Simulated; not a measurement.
# GaSb (F-43m): thermal expansion under pressure, part 3 of 4

How does compression alter the response of GaSb to heat?

DFT RPBE, scalar-relativistic, plane waves, PAW.

So far, pressure (GPa): step 2 (probe on a coarse mesh) 3.92; step 3 (finding the static equilibrium) -0.0160; step 4 (a second relaxation) -0.0186; step 5 (tight relaxation) 0.00694; step 7 (relaxation under pressure, pressure 5 GPa) 4.97.

The database entry behind the starting cell differs from later determinations by our own check (about 0.4 % long), so it need not match the best structure at ambient conditions.

**9. Relaxation under pressure, pressure 20 GPa**

The study at pressure needs a start near its own equilibrium, so the cell is first relaxed to that pressure.

The input, input.yaml:

```yaml
crystal:
  lattice:
    - [0.0, 3.1417543259, 3.1417543259]
    - [3.1417543259, 0.0, 3.1417543259]
    - [3.1417543259, 3.1417543259, 0.0]
  atoms:
    - { symbol: Ga, position: [0.0, 0.0, 0.0] }
    - { symbol: Sb, position: [0.25, 0.25, 0.25] }
kpoints:
  mp_grid: { grid: [12, 12, 12] }
hamiltonian:
  xc: rpbe
scf:
  occupations: { method: methfessel_paxton, width: 0.2 }
output:
  forces: true
  stress: true
  eigenvalues: true
relax:
  adjacent_minimum: "off"
  f_tol: 0.001
  max_steps: 60
  cell: { stress_tol: 0.05, p_target: 20.0 }
```

On the command line:

```
$ dft run input.yaml --threads 4 --pin off --max-ram 8192MiB --backend cpu --events-out ev --progress --plain --runs-dir out
```

Numbers of over 12 decimals in the logs are rounded to 6 here.

Log:

```text
[...]
Crystal: 2 atoms, lattice volume = 62.022 Å³
Basis set: ecut = 420 eV, 1243 PW (Γ), exchange–correlation on 60×60×60 points (8 copies of the dense FFT grid, shifted against one another)
Bands: 18, of which v1, the nominal top of the filled ones, is band 14 counted from 1 (13 counted from 0)
Symmetry: 24 space group operations
[...]
k-points: 72 of 1728 (time reversal used)
[...]
k-point 71: bands = [... 10 lower, 0.9236, 2.9650, 6.1935, 6.4413, 14.8465, 14.9128, 15.2333, 15.3524]
--- Relaxed structure (6 steps of the walk, 6 accepted, 2 SCFs on fresh bases) ---
[...]
cell:  # Å, volume = 47.6159 Å³
    - [0, 2.876784, 2.876784]
    - [2.876784, 0, 2.876784]
    - [2.876784, 2.876784, 0]
  atoms:
    - { symbol: Ga, position: [0, 0, 0] }
    - { symbol: Sb, position: [0.25, 0.25, 0.25] }
[key lines of the parts left out:]
SCF converged after 5 iterations
Free energy (F): -10281.475220 eV
Fermi energy:    10.760919 eV
P = ⅓ Tr σ = 19.9989 GPa (199.989 kbar)
```

The job ended after 16 s (4 threads of Arm Neoverse V1, shared host; peak memory 0.46 GiB).

The steps of the relaxation:

```tsv
step	energy less that of the first step (eV)	largest force component (eV/Å)	pressure (GPa)	volume (Å³)
1	0.0000	0.0000	0.01	62.02
2	0.1995	0.0000	8.65	53.39
3	0.9830	0.0000	25.81	45.59
4	0.6530	0.0000	19.15	47.96
5	0.6916	0.0000	19.95	47.65
6*	0.6948	0.0000	19.92	47.65
7	0.6985	0.0000	20.00	47.62
8*	0.6985	0.0000	20.00	47.62
```

Relaxation steps marked * repeat the geometry before them on a plane-wave basis chosen anew for their cell, so energy and pressure can jump there.

Forces are held to the 24 operations that the run works with; a distortion that breaks them can't arise in this run.

```tsv
conventional cell, symmetrised	before	after	change
a (Å)	6.284	5.754	-8.4 %
b (Å)	6.284	5.754	-8.4 %
c (Å)	6.284	5.754	-8.4 %
volume (Å³/atom)	31.01	23.81	-23.2 %
```

Final coordinates:

```xyz
2
Lattice="0.0000 2.8768 2.8768 2.8768 0.0000 2.8768 2.8768 2.8768 0.0000" Properties=species:S:1:pos:R:3 pbc="T T T"
Ga    0.0000    0.0000    0.0000
Sb    1.4384    1.4384    1.4384
```

This step gave:

```yaml
pressure: 20.00 GPa
volume_per_atom: 23.81 Å³
gap_on_the_k_mesh: 0.6153 eV
```

For the pressure, step 7 gave 4.97 GPa; this run, with pressure 20 GPa, gives 20.0 GPa (+302 %).

**10. The quasi-harmonic study, pressure 20 GPa**

The study relaxes the crystal at several strains, solves the phonons on some of them and minimises the free energy at each temperature (static energy, vibrations, the electrons in a metal, and PV under a set pressure); the q-mesh sets how far the force constants reach.

The input, input.yaml:

```yaml
crystal:
  lattice:
    - [0.0, 2.8767844206, 2.8767844206]
    - [2.8767844206, 0.0, 2.8767844206]
    - [2.8767844206, 2.8767844206, 0.0]
  atoms:
    - { symbol: Ga, position: [0.0, 0.0, 0.0] }
    - { symbol: Sb, position: [0.25, 0.25, 0.25] }
kpoints:
  mp_grid: { grid: [12, 12, 12] }
hamiltonian:
  xc: rpbe
scf:
  occupations: { method: fixed }
output:
  eigenvalues: true
phonons:
  method: dfpt
  qmesh: [4, 4, 4]
  temperatures: { t_max: 800.0, t_step: 50 }
  thermal_expansion: { pressure: 20.0 }
```

Log:

```text
Warning: phonons: the dynamical matrix that this run interpolates holds no multipole term above the dipole-dipole one, and a site of this crystal is no centre of inversion, so its interpolated transverse optical and acoustic branches and sound speeds can stay off near Gamma, and the density of states and the thermodynamics with them. What a run solves at a wave vector of phonons.qpoints, Gamma apart, where the deck admits one, is free of this, and under fd what a larger phonons.supercell samples
The last accepted step is kept in <dir> (removed where the run ends without a failure and the disk answers)
Engine: dft, aarch64-unknown-linux-gnu
Pseudopotentials: kind: paw
Pseudopotential: Ga, paw, valence charge 13, recommended cutoff 420 eV (normal), Ga.paw
Pseudopotential: Sb, paw, valence charge 15, recommended cutoff 420 eV (normal), Sb.paw
Functional definition: RPBE
  parameter kappa = 0.804
  parameter beta = 0.066725
  exchange = rpbe_x(kappa = kappa, mu = beta*pi^2/3)
  correlation = pbe_c(beta = beta)
Crystal: 2 atoms, lattice volume = 47.616 Å³
Basis set: ecut = 487.2 eV, 1211 PW (Γ), exchange–correlation on 60×60×60 points (8 copies of the dense FFT grid, shifted against one another)
Bands: 18, of which v1, the nominal top of the filled ones, is band 14 counted from 1 (13 counted from 0)
Symmetry: 24 space group operations
Space group: F-43m (ITA 216), of the structure as read, at distance tolerance 3.6e-5 Å
k-points: 72 of 1728 (time reversal used)
Non-local potential: Ga, projectors of the file, l = 0: 2, l = 1: 2, l = 2: 3, l = 3: 1
Non-local potential: Sb, projectors of the file, l = 0: 2, l = 1: 2, l = 2: 2, l = 3: 2
PAW form: soft (Blöchl's): semilocal exchange-correlation on the pseudo side does not see the compensation charge
PAW frozen core: Ga, regenerated for the run's functional, and the local potential with it (the file was generated under x = pbe(κ = 0.804, μ = 0.219515), c = pbe(β = 0.066725))
PAW frozen core: Sb, regenerated for the run's functional, and the local potential with it (the file was generated under x = pbe(κ = 0.804, μ = 0.219515), c = pbe(β = 0.066725))
PAW one-centre angular grid: Ga, 590 points (default); XC on 64 Gauss nodes
PAW one-centre angular grid: Sb, 590 points (default); XC on 64 Gauss nodes
Initial density: superposition of atomic densities (neutral atoms: chi_scale 0, normalization atom), corrected by the library's trained network
Initial wavefunctions: pseudopotential atomic-orbital guess
Functional: x = rpbe, c = pbe(β = 0.066725)
SCF iter   1: F=—  HF=-10281.479835 eV  |F-HF|=—  |Δ(HF+E_count)|=         —  Δρ=3.28e-3  dr2=1.98e-3  ethr=1.77e-3  ⟨swp⟩=4.9  Hψ=5635  notcnv=0  defer=123
[...]
SCF converged after 9 iterations
Free energy (F): -10281.478156 eV
Harris-Foulkes:  -10281.478156 eV  (|F-HF|=3.64e-12)
Internal energy: -10281.478156 eV  (E = F + TS)
E sigma→0 (E₀):  -10281.478156 eV
Fermi energy:    10.475499 eV
--- Per-component energies (eV) ---
  E_band       = -197.552782
  E_kinetic    = 328.165478
  E_local      = -3660.753536  (includes V_loc(G=0)·N_el)
  E_nonlocal   = 787.142209
  E_hartree    = 1705.062698
  E_xc         = -210.266916
  E_vxc        = -157.340099  (∫ρ·V_xc dr)
  E_paw        = -6578.810113  (= ΣΔE_a)
  E_vpaw       = -904.892351  (= ΣTr[D̂ρ^β])
  E_aug_tail   = -0.000062  (compensation charges beyond the density's cutoff)
  E_ewald      = -2651.884023
  E_core_change = -0.133891  (= ΣΔE_core)
  E_smearing   = -0.000000  (= −TS)
  E_closure    = -0.000000  (closes the sum)
  Σ components = -10281.478156   (vs F -10281.478156, Δ=0.00e0)
--- Forces (eV/Å), atoms counted from 1 ---
  atom   1  Ga     0.00000000    -0.00000000    -0.00000000
  atom   2  Sb    -0.00000000     0.00000000    -0.00000000
  max |Σ_I F_I| component: 5.09e-17 eV/Å
--- Stress (GPa, compression-positive) ---
       19.999078      -0.000000      -0.000000
        0.000000      19.999078       0.000000
       -0.000000       0.000000      19.999078
  P = ⅓ Tr σ = 19.9991 GPa (199.991 kbar)
--- Band table (eV; the first three rows and the last of 72) ---
  k-point 0: bands = [... 10 lower, -2.4222, 10.4755, 10.4755, 10.4755, 12.0055, 13.1832, 13.1832, 13.1832]
  k-point 1: bands = [... 10 lower, -2.3327, 9.3419, 10.3028, 10.3028, 12.3426, 13.4070, 13.4070, 13.7614]
  k-point 2: bands = [... 10 lower, -2.0688, 7.6640, 9.9316, 9.9316, 12.1325, 13.8697, 13.8697, 15.1683]
  k-point 71: bands = [... 10 lower, 0.9237, 2.9652, 6.1932, 6.4410, 14.8462, 14.9120, 15.2327, 15.3518]
── thermal expansion: 3 new cells, 3 in all ──
thermal expansion: relaxation of cell 2
thermal expansion: relaxation of cell 3
── thermal expansion: 2 new cells, 5 in all ──
thermal expansion: relaxation of cell 4
thermal expansion: lower-state search of cell 4
thermal expansion: electrons of cell 4
thermal expansion: phonons of cell 4
WARN: thermal expansion: vibrations_at_or_below_zero in the phonons of 1 cell: 4
this run last wrote the structure of step 1 to <dir>
--- Relaxed structure (1 steps of the walk, 1 accepted, 0 SCFs on fresh bases) ---
  F+E_penalty+E_count = -10281.47815585 eV   max|allowed force component| = 1.665e-16 eV/Å
  atoms:
    - { symbol: Ga, position: [0.0, 0.0, 0.0] }
    - { symbol: Sb, position: [0.250000, 0.250000, 0.250000] }
--- Thermal expansion: 5 cells in 2 rounds, 20 GPa ---
  no lower state was reached at cell 4
  not told: vibrations stand at or below zero in cell 4 (0.594 modes a cell, the lowest at -38.9 cm⁻¹): the crystal is at no minimum there, or its k-points are too few: type the crystal that it becomes, another pressure, or a denser kpoints.mp_grid, in a new run
  vibrations_at_or_below_zero in the phonons of 1 cell: 4
Error: vibrations stand at or below zero in cell 4 (0.594 modes a cell, the lowest at -38.9 cm⁻¹): the crystal is at no minimum there, or its k-points are too few: type the crystal that it becomes, another pressure, or a denser kpoints.mp_grid, in a new run
```

The job ended after 11 min (4 threads; peak memory 4.1 GiB).

The run ended with an error.

The program's message: “vibrations stand at or below zero in cell 4 (0.594 modes a cell, the lowest at -38.9 cm⁻¹): the crystal is at no minimum there, or its k-points are too few: type the crystal that it becomes, another p …”

(Part 3 of 4 ends here.)

[Logs are printed without paths, hosts, clocks, repeated set-up lines and the standing remarks that a program may print on its own settings, such as how far it seeks lower states.]

[Hosts, paths, dates, database ids (printed as entryN), source tags and the programs' standing remarks are cut or masked in the printed files.]

[A step with changed settings may run another functional than the one named; its input shows which.]

[Pressures of single members of a volume series are the stress at the run's cutoff; with an incomplete basis they can lie off −dE/dV of the same runs, and they are not shown converged.]
